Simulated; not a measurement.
# The gap of GaCuSe2 (I-42d): a ladder of methods and an error budget, part 2 of 2

The study climbs from cheap functionals to G0W0 on GaCuSe2 (I-42d) and then asks what each convergence step is worth.

Density functionals, hybrids, G0W0, plane waves, PAW. Known limits of the many-body steps: not at the basis limit; mesh may overstate the screening; d shell near the gap, gap tends to lie low; no spin-orbit coupling; coarse k mesh.

So far. Step 8 (G0W0, 4×4×4 mesh, 481 empty bands, screening to 114 eV …): Against the run with 4×4×4 mesh, 170 empty bands, screening to 57 eV, PAW set soft_1 files, the gap moves by −0.28 eV. Step 9 (G0W0, 4×4×4 mesh, 1035 empty bands, screening to 190 …): Against the run with 4×4×4 mesh, 481 empty bands, screening to 114 eV, PAW set soft_1 files, the gap moves by −0.10 eV.

In doubt: masses and optical values from hybrid runs of this build are listed as unsure (step 10), which bears on the screening that GW takes from such a start; one-shot GW on d or f shells is unsure (steps 7, 8, 9, 10, 11), so the values of those runs are not to be relied on.

### 10. G0W0@HSE06, 4×4×4 mesh, 1035 empty bands, screening to 190 eV, PAW set soft_1 files

The same correction from a different start measures what one shot leaves open.

This step: G0W0 on HSE06, plane waves, PAW; PAW set soft_1.

Input file input.yaml:

```yaml
crystal:
  lattice:
    - [-2.80955, 2.80955, 5.513]
    - [2.80955, -2.80955, 5.513]
    - [2.80955, 2.80955, -5.513]
  atoms:
    - { symbol: Ga, position: [0.5, 0.5, 0.0] }
    - { symbol: Ga, position: [0.25, 0.75, 0.5] }
    - { symbol: Cu, position: [0.0, 0.0, 0.0] }
    - { symbol: Cu, position: [0.75, 0.25, 0.5] }
    - { symbol: Se, position: [0.375, 0.37562, 0.50062] }
    - { symbol: Se, position: [0.62438, 0.125, 0.99938] }
    - { symbol: Se, position: [0.875, 0.87438, 0.49938] }
    - { symbol: Se, position: [0.12562, 0.625, 0.00062] }
kpoints:
  mp_grid: { grid: [4, 4, 4] }
hamiltonian:
  xc: hse06
  pseudopotentials: { kind: paw, paw: { folder: soft_1 } }
scf:
  occupations: { method: fixed }
gw:
  n_empty_bands: 1035
  ecut_chi: 190.0
  qp_bands: [v2, c2]
  qp_kpoints: band_edges
  screening: { model: contour_deformation }
```

Started as:

```console
$ dft run input.yaml --threads 3 --pin off --max-ram 92160MiB --backend cuda --events-out ev --progress --plain --runs-dir out --devices 1 --max-vram 13GiB
```

Elapsed: 6.5 min, on 1 × NVIDIA H100 80GB HBM3 (shared by 6 runs) with 3 threads of AMD EPYC 7R13 (Zen 3), shared host; peak memory 5.2 GiB; 9.3 min of CPU time.

This step gave:

```yaml
bands_summed: 1099
rpa_eps_infinity_on_this_mesh_eigenvalues: 6.953, 6.953, 7.114
plane_waves_in_the_screening_matrix: 1033
g0w0_gap_on_the_mesh: 1.340 eV
k_of_the_valence_top: 0, 0, 0
k_of_the_conduction_bottom: 0, 0, 0
starting_gap_on_the_mesh: 1.430 eV
least_direct_g0w0_gap_on_the_computed_points: 1.340 eV
```

Against the run with 4×4×4 mesh, 1035 empty bands, screening to 190 eV, PAW set soft_1 files on PBE, the gap moves by +0.69 eV, while the start moved by +1.20 eV.

### 11. G0W0@PBE, 4×4×4 mesh, 1035 empty bands, screening to 190 eV, plasmon pole, PAW set soft_1 files

A plasmon pole stands in for the full frequency dependence of the screening; this run shows what that costs in accuracy.

This step: G0W0 on PBE, plane waves, PAW; PAW set soft_1.

Edit input.yaml of step 10 so:

```diff
@@ -17,3 +17,3 @@
 hamiltonian:
-  xc: hse06
+  xc: pbe
   pseudopotentials: { kind: paw, paw: { folder: soft_1 } }
@@ -26,2 +26,2 @@
   qp_kpoints: band_edges
-  screening: { model: contour_deformation }
+  screening: { model: godby_needs }
```

Run time: 5.5 min. Hardware: 1 × NVIDIA H100 80GB HBM3 (shared by 6 runs) with 3 threads; peak memory 8.9 GiB.

Numbers from this step:

```
bands summed                                 : 1099
plasmon-pole fit frequency                   : 31.84 eV
RPA ε∞ on this mesh (eigenvalues)            : 45.69, 45.69, 136.1
plane waves in the screening matrix          : 1033
G0W0 gap on the mesh                         : 0.6710 eV
k of the valence top                         : 0, 0, 0
k of the conduction bottom                   : 0, 0, 0
starting gap on the mesh                     : 0.2316 eV
least direct G0W0 gap on the computed points : 0.6710 eV
```

Against the run with 4×4×4 mesh, 1035 empty bands, screening to 190 eV, PAW set soft_1 files, the gap moves by +0.017 eV.

### 12. The ladder

Times are wall times on 1 × NVIDIA H100 80GB HBM3 (shared by 6 runs) with 3 threads of AMD EPYC 7R13 (Zen 3), shared host, good to a factor of about two. G0W0 rows are gaps on the mesh, lowered by the amount that the mesh misses the start's edges, a rough step that assumes the same correction there.

```
                                    level  gap (eV)  least direct gap (eV)     time
                                      PBE      0.23                   0.23     16 s
                                  PBE+SOC      0.20                   0.20     19 s
                                   r2SCAN      0.63                   0.63     19 s
                                    HSE06      1.43                   1.43     69 s
               G0W0@PBE (170 empty bands)      1.04                      -     60 s
               G0W0@PBE (481 empty bands)      0.76                      -  1.9 min
              G0W0@PBE (1035 empty bands)      0.65                      -  7.5 min
            G0W0@HSE06 (1035 empty bands)      1.34                      -  6.5 min
G0W0@PBE (1035 empty bands, plasmon pole)      0.67                      -  5.5 min
```

### 13. Adding up the best estimate

```
                                                                   term      eV  running total (eV)
                                             G0W0 on the mesh, top rung   0.654               0.654
to the limit, by a line in one over the bands through the two top rungs  −0.100               0.554
                                            spin-orbit change, from PBE  −0.032               0.522
```

Changes that are not added in, each against a run with equal bands and cutoff:

```
                                 change     eV
                            start HSE06  +0.69
plasmon pole in place of full frequency  +0.02
```

### 14. Summary of results

```yaml
pbe_gap: 0.23 eV, direct
hse06: 1.43 eV
g0w0_top_rung_on_the_mesh: 0.65 eV
best_estimate_g0w0_pbe_with_spin_orbit_change: 0.52 eV
gw_settings_of_the_top_rung: 4×4×4 mesh, 1035 empty bands, screening to 190 eV, PAW set soft_1 files
known_limits: one-shot GW, static lattice; one k mesh, untested; mesh may overstate the screening; d shell near the gap, gap tends to lie low; coarse k mesh
```

The best estimate for G0W0@PBE is 0.52 eV, direct on the mesh, against 0.20 eV at the start (both with spin-orbit coupling). The pair of rungs below gives a limit −0.01 eV away. Of the changes left open the largest, +0.69 eV, comes from starting at HSE06. Among the functionals r2SCAN comes nearest: +0.08 eV from the estimate without its spin-orbit term (0.55 eV). That ranking leans on the start chosen for G0W0. The RPA ε∞ on the GW mesh averages 75.8 against 11.2 from perturbation theory, which takes a denser mesh of its own: the GW mesh overstates the screening, which tends to leave the correction low. All runs took 29 min, 77 % of it in G0W0. Against experiment, by the best estimate: the gap of 0.52 eV lies −1.20 eV from the measured 1.72 eV (transport, 2018); the gap of 0.52 eV lies −1.18 eV from the measured 1.7 eV (transport, 2018). The calculation has static nuclei and no excitons; a measured gap holds zero-point and thermal motion, which mostly lowers it. Since the estimate itself misses experiment by 1.19 eV, nearness to it is no verdict on a functional. The 4×4×4 mesh is coarse for this cell (its supercell is 27 Å along the shortest edge). The RPA ε∞ on it, from the PBE start, is 45.69 and 136.09; such meshes misread the long-range screening, most where the gap is narrow. The RPA ε∞ on this mesh reaches over 25; with a narrow direct gap a coarse mesh can overstate it, and the correction is then too small. A d shell, filled or nearly so, lies near the gap. One-shot GW converges very slowly in bands there, not always from below, and on a semilocal start the gap tends to come out low; starts rich in exact exchange can overshoot instead.

[Paths, hosts, dates, memory and timing lines, banners, echoed tables and standing remarks are left out of the program output.]

[Logs are printed without paths, hosts, clocks, repeated set-up lines and the standing remarks that a program may print on its own settings, such as how far it seeks lower states.]

[Runs of the session that timed out or met a known fault of the program may be left out.]

[Cells called generated may have been cut or substituted from an entry of the Crystallography Open Database or the Materials Project.]

[Hosts, paths, dates, database ids (printed as entryN), source tags and the programs' standing remarks are cut or masked in the printed files.]
